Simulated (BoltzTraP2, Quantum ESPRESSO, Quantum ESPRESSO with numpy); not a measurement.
**What limits the mobility in AlAs**

Aim: how strongly do carriers in AlAs couple to the lattice, and what mobility can be expected?

Method: DFT PBE, scalar-relativistic, plane waves, PseudoDojo norm-conserving pseudopotentials, in Quantum ESPRESSO 7.5.

## (1) Starting point

It takes space group F-43m (No. 216, cubic). Conventional cell: a = 5.661 Å, b = 5.661 Å, c = 5.661 Å, α = 90.00°, β = 90.00°, γ = 90.00°. Nearest to Al lie 4 As at 2.45 Å. Nearest to As lie 4 Al at 2.45 Å. Farther neighbours are not listed.

## (2) Ground state

The self-consistent density of the unstrained cell, on which its band runs build.

scf.in reads:

```
&CONTROL
  calculation = 'scf'
  prefix      = 'x'
  outdir      = './tmp'
  pseudo_dir  = './pseudo'
  tprnfor     = .true.
  tstress     = .true.
/
&SYSTEM
  ibrav       = 0
  nat         = 2
  ntyp        = 2
  ecutwfc     = 84.0
  occupations = 'fixed'
  nbnd        = 11
/
&ELECTRONS
  conv_thr         = 1.0d-12
  mixing_beta      = 0.7
  electron_maxstep = 100
/
ATOMIC_SPECIES
 Al     26.9815  Al.upf
 As     74.9216  As.upf
CELL_PARAMETERS angstrom
     0.000000000    2.830400000    2.830400000
     2.830400000    0.000000000    2.830400000
     2.830400000    2.830400000    0.000000000
ATOMIC_POSITIONS crystal
 Al     0.000000000   0.000000000   0.000000000
 As     0.750000000   0.750000000   0.750000000
K_POINTS automatic
 8 8 8 0 0 0
```

Run with:

```
OMP_NUM_THREADS=1 mpirun -n 8 pw.x -nk 8 -in scf.in > scf.out
```

The program printed:

```text
Program PWSCF v.7.5

     This program is part of the open-source Quantum ESPRESSO suite
     for quantum simulation of materials; please cite
         "P. Giannozzi et al., J. Phys.:Condens. Matter 21 395502 (2009);
         "P. Giannozzi et al., J. Phys.:Condens. Matter 29 465901 (2017);
         "P. Giannozzi et al., J. Chem. Phys. 152 154105 (2020);
     in publications or presentations arising from this work. More details at

     Message from routine setup:
[...]
Total force =     0.000000     Total SCF correction =     0.000000

     Computing stress (Cartesian axis) and pressure

          total   stress  (Ry/bohr**3)                   (kbar)     P=       25.65
   0.00017438  -0.00000000   0.00000000           25.65       -0.00        0.00
  -0.00000000   0.00017438   0.00000000           -0.00       25.65        0.00
  -0.00000000   0.00000000   0.00017438           -0.00        0.00       25.65

     Writing all to output data dir ./tmp/x.save/ :
     XML data file, charge density, pseudopotentials, collected wavefunctions

   JOB DONE.
[key lines of the parts left out:]
!    total energy              =    -216.83966609 Ry
convergence has been achieved in  10 iterations
```

Run time: 14 s. Hardware: 8 MPI ranks of Arm Neoverse N1, shared host; peak memory 0.08 GiB; 96 s of CPU time.

This step gave:

| Property | Result |
| --- | --- |
| free energy | -2950.2540 eV |
| energy per atom | -1475.1270 eV |
| volume per atom | 22.67 Å³ |
| pressure | 2.565 GPa |
| gap on the ground-state mesh | 1.439 eV |

At this level the gap is 1.44 eV on the k-mesh of the self-consistent run, which can miss the band edges.

## (3) Curvature at the band edges

The curvature is taken from levels at small steps around each extremum, in 13 directions and at two step lengths.

bands.in reads:

```
&CONTROL
  verbosity = 'high'
  calculation = 'bands'
  prefix      = 'x'
  outdir      = './tmp'
  pseudo_dir  = './pseudo'
/
&SYSTEM
  nbnd = 17
  ibrav       = 0
  nat         = 2
  ntyp        = 2
  ecutwfc     = 84.0
  occupations = 'fixed'
/
&ELECTRONS
  diago_full_acc = .true.
  diago_thr_init = 1.0d-9
  conv_thr         = 1.0d-12
  mixing_beta      = 0.7
  electron_maxstep = 100
/
ATOMIC_SPECIES
 Al     26.9815  Al.upf
 As     74.9216  As.upf
CELL_PARAMETERS angstrom
     0.000000000    2.830400000    2.830400000
     2.830400000    0.000000000    2.830400000
     2.830400000    2.830400000    0.000000000
ATOMIC_POSITIONS crystal
 Al     0.000000000   0.000000000   0.000000000
 As     0.750000000   0.750000000   0.750000000
K_POINTS crystal
 212
   0.000000000 -0.500000000 -0.500000000 1
   0.000000000 -0.481981114 -0.481981114 1
   0.018018886 -0.500000000 -0.481981114 1
   0.018018886 -0.481981114 -0.500000000 1
   0.012741277 -0.487258723 -0.474517447 1
  -0.012741277 -0.487258723 -0.500000000 1
   0.012741277 -0.474517447 -0.487258723 1
  -0.012741277 -0.500000000 -0.487258723 1
      [... 204 more points cut here ...]
```

Run with:

```
OMP_NUM_THREADS=1 mpirun -n 8 pw.x -nk 8 -in bands.in > bands.out
```

The program printed:

```text
[banner, memory and clock lines left out]
Program PWSCF v.7.5

     Atomic positions and unit cell read from directory:
     ./tmp/x.save/

     Message from routine setup:
     using ibrav=0 with symmetry is DISCOURAGED, use correct ibrav instead

     G-vector sticks info

     bravais-lattice index     =            0
     lattice parameter (alat)  =       7.5642  a.u.
     unit-cell volume          =     306.0343 (a.u.)^3
     number of atoms/cell      =            2
     number of atomic types    =            2
     number of electrons       =        18.00
[...]
k =-0.6816-0.0000 0.0000 (  3984 PWs)   bands (ev):

   -27.9595 -27.9569 -27.9569 -27.9481 -27.9466  -3.4166   1.0929   4.3334
[...]
19.4805

          k =-0.7071 0.0255-0.0000 (  3984 PWs)   bands (ev):

[...]
19.7790

          k =-0.7071-0.0000 0.0255 (  3984 PWs)   bands (ev):

[...]
19.7790

     [... levels at further points cut ...]
          k = 0.0110-0.0110-0.0110 (  3939 PWs)   bands (ev):

   -27.9588 -27.9588 -27.9588 -27.9475 -27.9475  -5.3670   6.4635   6.4975
     6.4975   8.5758  10.7992  10.8025  10.8025  15.4086  15.5314  15.5314
    17.9493

     XML data file, pseudopotentials, collected wavefunctions
```

Wall time 67 s (8 MPI ranks); peak memory 0.08 GiB.

Numbers from this step:

* gap: 1.439 eV
* least direct gap at the extrema: 2.046 eV

Principal masses from central differences at 0.008 and 0.03 1/Å; none where several bands meet, where no mass tensor could be fitted or where the gap at the point is too small for a parabola; 0.04 and 0.08 1/Å away from Γ, where the plane-wave count jumps with k. Band extrema:

| band | point | k1 | k2 | k3 | valleys in the zone | degeneracy | E - E_VBM (eV) | direct gap there (eV) | m1 (m_e) | m2 (m_e) | m3 (m_e) | DOS mass of one valley (m_e) | conductivity mass (m_e) | non-parabolicity (1/eV) |
| --- | --- | --- | --- | --- | --- | --- | --- | --- | --- | --- | --- | --- | --- | --- |
| conduction | X | 0 | -0.5 | -0.5 | 3 | 1 | 1.439 | 3.611 | 0.242 | 0.242 | 0.838 | 0.366 | 0.317 | - |
| conduction | Γ | 0 | 0 | 0 | 1 | 1 | 2.046 | 2.046 | 0.114 | 0.114 | 0.114 | 0.114 | 0.114 | 0.63 |
| conduction | L | 0 | 0 | -0.5 | 4 | 1 | 2.144 | 2.968 | 0.146 | 0.146 | 1.6 | 0.324 | 0.209 | - |
| valence | Γ | 0 | 0 | 0 | 1 | 3 | 0 | 2.046 | - | - | - | - | - | - |

The refined gap is 1.439 eV, within a few meV of the value on the ground-state mesh. The valence top is threefold here, which spin–orbit coupling would split.

## (4) Deformation potentials

Levels of different cells share no zero. Differences between bands need none; single edges are taken against the potential at the nuclei and a deep semicore band.

This step: DFT PBE, scalar-relativistic, plane waves, PseudoDojo norm-conserving pseudopotentials (Quantum ESPRESSO with numpy post-processing).

This step gave:

```yaml
bulk_modulus: 78.4 GPa
conduction_volume_potential: 1.561 eV, from the deepest semicore band
valence_volume_potential: -0.176 eV, from the deepest semicore band
c11: 114.6 GPa
c12: 60 GPa
c44: 53.5 GPa
shear_deformation_potential_b: -1.642 eV (Bir-Pikus, valence band at Γ)
shear_deformation_potential_d: -4.986 eV (Bir-Pikus, valence band at Γ)
u_of_the_x_valleys: 4.89 eV, Herring-Vogt Xi_u of that conduction valley
effective_acoustic_potentials: 3.82, 6.91 eV, electrons and holes, as the scattering model takes them: the volume part, with a shear part where a uniaxial potential or b and d were obtained; below cubic symmetry the r.m.s. over the strain directions that were run, each counted once
volume_deformation_potential_of_the_gap: 1.737 eV, dE_gap/dlnV
pressure_coefficient_of_the_gap: -22.1 meV/GPa
```

Central differences at +-0.01; hydro per unit volume strain; trig: xy = yz = xz; mean over a degenerate set; potential at the nuclei: smooth potential under a Gaussian of 0.2 Å, mean over atoms; neither reference gives absolute potentials. Deformation, by row:

| strain | band | point | kx (Å⁻¹) | ky (Å⁻¹) | kz (Å⁻¹) | dE/d(strain), from the electrostatic potential at the nuclei (eV) | the same from the deepest semicore band (eV) | lowest branch less the mean (eV) | highest branch less the mean (eV) |
| --- | --- | --- | --- | --- | --- | --- | --- | --- | --- |
| hydro | conduction | X | -1.11 | 0 | 0 | 2.431 | 1.561 | - | - |
| hydro | conduction | Γ | 0 | 0 | 0 | -7.185 | -8.055 | - | - |
| hydro | valence | Γ | 0 | 0 | 0 | 0.694 | -0.176 | 0 | 0 |
| zz | conduction | X | -1.11 | 0 | 0 | 0.801 | -0.084 | - | - |
| zz | conduction | X | 0 | 0 | -1.11 | 5.691 | 4.806 | - | - |
| zz | conduction | Γ | 0 | 0 | 0 | -7.185 | -8.069 | - | - |
| zz | valence | Γ | 0 | 0 | 0 | 0.695 | -0.189 | -3.283 | 1.642 |
| trig | conduction | X | -1.11 | 0 | 0 | 0.068 | 0.111 | - | - |
| trig | conduction | Γ | 0 | 0 | 0 | -0.393 | -0.35 | - | - |
| trig | valence | Γ | 0 | 0 | 0 | 0.012 | 0.055 | -17.27 | 8.636 |

One per cent more volume, by uniform scaling, moves the gap of 1.44 eV by +17 meV.

## (5) Zone-centre phonons and dielectric response

The response to fields and displacements at Γ gives ε∞, the Born charges and the optical modes.

This step: DFT PBE, scalar-relativistic, plane waves, PseudoDojo norm-conserving pseudopotentials (Quantum ESPRESSO 7.5).

ph.in reads:

```
phonons
&INPUTPH
  prefix = 'x'
  outdir = './tmp'
  fildyn = 'g.dyn'
  tr2_ph = 1.0d-16
  epsil  = .true.
/
0.000000000 0.000000000 0.000000000
```

scf.in is that of step 2.

Run with:

```
OMP_NUM_THREADS=1 mpirun -n 8 ph.x -nk 8 -in ph.in > ph.out
```

The program printed:

```text
[banner, memory and clock lines left out]
Program PHONON v.7.5

     ./tmp/x.save/

     IMPORTANT: XC functional enforced from input :
     Exchange-correlation= PBE
                           (   1   4   3   4   0   0   0)
     Any further DFT definition will be discarded
     Please, verify this is what you really want

     G-vector sticks info

     Reading collected, re-writing distributed wavefunctions in ./tmp/

     Number and degeneracy of irreps per q-point
       N         xq(1)         xq(2)         xq(3)   N irreps
[...]
freq (    1) =       0.073614 [THz] =       2.455500 [cm-1]
     freq (    2) =       0.073614 [THz] =       2.455500 [cm-1]
     freq (    3) =       0.073614 [THz] =       2.455500 [cm-1]
     freq (    4) =      10.824054 [THz] =     361.051562 [cm-1]
     freq (    5) =      10.824054 [THz] =     361.051562 [cm-1]
     freq (    6) =      10.824054 [THz] =     361.051562 [cm-1]
 **************************************************************************

     Mode symmetry, T_d (-43m)  point group:

     freq (   1-   3) =          2.5  [cm-1]   --> T_2  G_15 P_4   I+R
     freq (   4-   6) =        361.1  [cm-1]   --> T_2  G_15 P_4   I+R
```

It took 4 min on 8 MPI ranks; peak memory 0.28 GiB.

This step gave:

| Quantity | Value |
| --- | --- |
| Γ frequencies | 2.46, 2.46, 2.46, 361.1, 361.1, 361.1 cm⁻¹ (negative: imaginary), no sum rule, no LO-TO term |
| Γ symmetry | T_2 G_15 P_4 I+R, T_2 G_15 P_4 I+R, T_2 G_15 P_4 I+R, T_2 G_15 P_4 I+R, T_2 G_15 P_4 I+R, T_2 G_15 P_4 I+R |

ε∞:

```
9.74 0.00 0.00
0.00 9.74 0.00
0.00 0.00 9.74
```

Born charge (rows field, columns displacement), before the sum rule (e), principal values of the symmetric part by kind of site:

| atom | atoms with these values | low | middle | high | mean |
| --- | --- | --- | --- | --- | --- |
| Al1 | 1 | 2.10 | 2.10 | 2.10 | 2.10 |
| As2 | 1 | -2.17 | -2.17 | -2.17 | -2.17 |

In full for As2:

```
-2.17  0.00  0.00
 0.00 -2.17  0.00
 0.00  0.00 -2.17
```

Normalised displacements of the dynamical-matrix file; no sum rule. Modes at Γ, with each element's share of the kinetic energy:

| mode | frequency (cm⁻¹) | symmetry | Al % | As % |
| --- | --- | --- | --- | --- |
| 1 | 2.5 | T_2 G_15 P_4 I+R | 26 | 74 |
| 2 | 2.5 | T_2 G_15 P_4 I+R | 26 | 74 |
| 3 | 2.5 | T_2 G_15 P_4 I+R | 26 | 74 |
| 4 | 361.1 | T_2 G_15 P_4 I+R | 74 | 26 |
| 5 | 361.1 | T_2 G_15 P_4 I+R | 74 | 26 |
| 6 | 361.1 | T_2 G_15 P_4 I+R | 74 | 26 |

Displacements in mode 5 (361.1 cm⁻¹), the largest set to 1:
```
Al1  0.27 -1.00  0.00
As2 -0.10  0.36  0.00
```

The sum of the Born charges reaches 0.07 e in its largest component instead of zero, a small numerical miss.

## (6) dynmat.x

The dynamical matrix is diagonalised with the sum rule, and the modes' dipoles give the ionic part of the static constant.

dynmat.in reads:

```
&INPUT
  fildyn = 'g.dyn'
  asr    = 'simple'
  fileig = 'dynmat.eig'
  lperm  = .true.
/
```

Run with:

```
dynmat.x -in dynmat.in > dynmat.out
```

The program printed:

```text
[banner, memory and clock lines left out]
Program DYNMAT v.7.5

     Reading Dynamical Matrix from file g.dyn
     ...Force constants read
     ...epsilon and Z* read
     A direction for q was not specified:TO-LO splitting will be absent

     Polarizability (A^3 units)
     multiply by 0.255508 for Clausius-Mossotti correction
        31.545702   -0.000000    0.000000
         0.000000   31.545702   -0.000000
         0.000000    0.000000   31.545702

     IR activities are in (D/A)^2/amu units

# mode   [cm-1]    [THz]      IR
    1     -0.00   -0.0000    0.0000
    2      0.00    0.0000    0.0000
    3      0.00    0.0000    0.0000
    4    361.04   10.8236    5.3012
    5    361.04   10.8236    5.3012
    6    361.04   10.8236    5.3012

Electronic dielectric permittivity tensor (relative, adimensional)
[...]
... with zone-center polar mode contributions
[...]
0.000000   11.654049   -0.000000
        -0.000000   -0.000000   11.654049
```

Elapsed: 0.55 s, on 1 thread; peak memory 0.28 GiB.

Numbers from this step:

```yaml
frequencies: 0, 0, 0, 361.0, 361.0, 361.0 cm⁻¹
```

Unit eigenvectors of the mass-weighted matrix after the sum rule; no LO-TO term. The modes at Γ (shares of kinetic energy by element, %):

| mode | frequency (cm⁻¹) | symmetry | Al % | As % |
| --- | --- | --- | --- | --- |
| 1 | 0.0 | T_2 G_15 P_4 I+R | 26 | 74 |
| 2 | 0.0 | T_2 G_15 P_4 I+R | 26 | 74 |
| 3 | 0.0 | T_2 G_15 P_4 I+R | 26 | 74 |
| 4 | 361.0 | T_2 G_15 P_4 I+R | 74 | 26 |
| 5 | 361.0 | T_2 G_15 P_4 I+R | 74 | 26 |
| 6 | 361.0 | T_2 G_15 P_4 I+R | 74 | 26 |

Each mode apart, no LO-TO term. Infrared lines, with heights relative to the strongest:

| position (cm⁻¹) | lines merged | label | IR intensity, relative |
| --- | --- | --- | --- |
| 361 | 3 | T_2 G_15 P_4 I+R | 100 |

ε₀ (ions relaxed, fixed cell):

```
11.65  0.00  0.00
 0.00 11.65  0.00
 0.00  0.00 11.65
```

The highest mode in this list at Γ, 361.0 cm⁻¹, is mostly motion of Al (74 % of the kinetic energy). The infrared spectrum is led by the line at 361 cm⁻¹ (T_2 G_15 P_4 I+R).

## (7) Zone-centre modes with the field of longitudinal waves

dynmat.in reads:

```
&INPUT
  fildyn = 'g.dyn'
  asr    = 'simple'
  fileig = 'dynmat.eig'
  q(1)   = 1.0
  q(2)   = 0.0
  q(3)   = 0.0
/
```

Run with:

```
dynmat.x -in dynmat.in > dynmat.out
```

The program printed:

```text
[banner, memory and clock lines left out]
Program DYNMAT v.7.5

     Reading Dynamical Matrix from file g.dyn
     ...Force constants read
     ...epsilon and Z* read

     Polarizability (A^3 units)
     multiply by 0.255508 for Clausius-Mossotti correction
        31.545702   -0.000000    0.000000
         0.000000   31.545702   -0.000000
         0.000000    0.000000   31.545702

     IR activities are in (D/A)^2/amu units

# mode   [cm-1]    [THz]      IR
    1     -0.00   -0.0000    0.0000
    2     -0.00   -0.0000    0.0000
    3      0.00    0.0000    0.0000
    4    361.04   10.8236    5.3012
    5    361.04   10.8236    5.3012
    6    394.89   11.8386    5.3012
```

Wall time 0.55 s (1 thread); peak memory 0.28 GiB.

Numbers from this step:

```
frequencies : 0, 0, 0, 361.0, 361.0, 394.9 cm⁻¹
```

(Part 1 of 2 ends here.)

[Launcher and loader lines and one remark on files are left out of these logs.]

[Logs are printed without paths, hosts, clocks, repeated set-up lines and the standing remarks that a program may print on its own settings, such as how far it seeks lower states.]

[Hosts, paths, dates, database ids (printed as entryN), source tags and the programs' standing remarks are cut or masked in the printed files.]
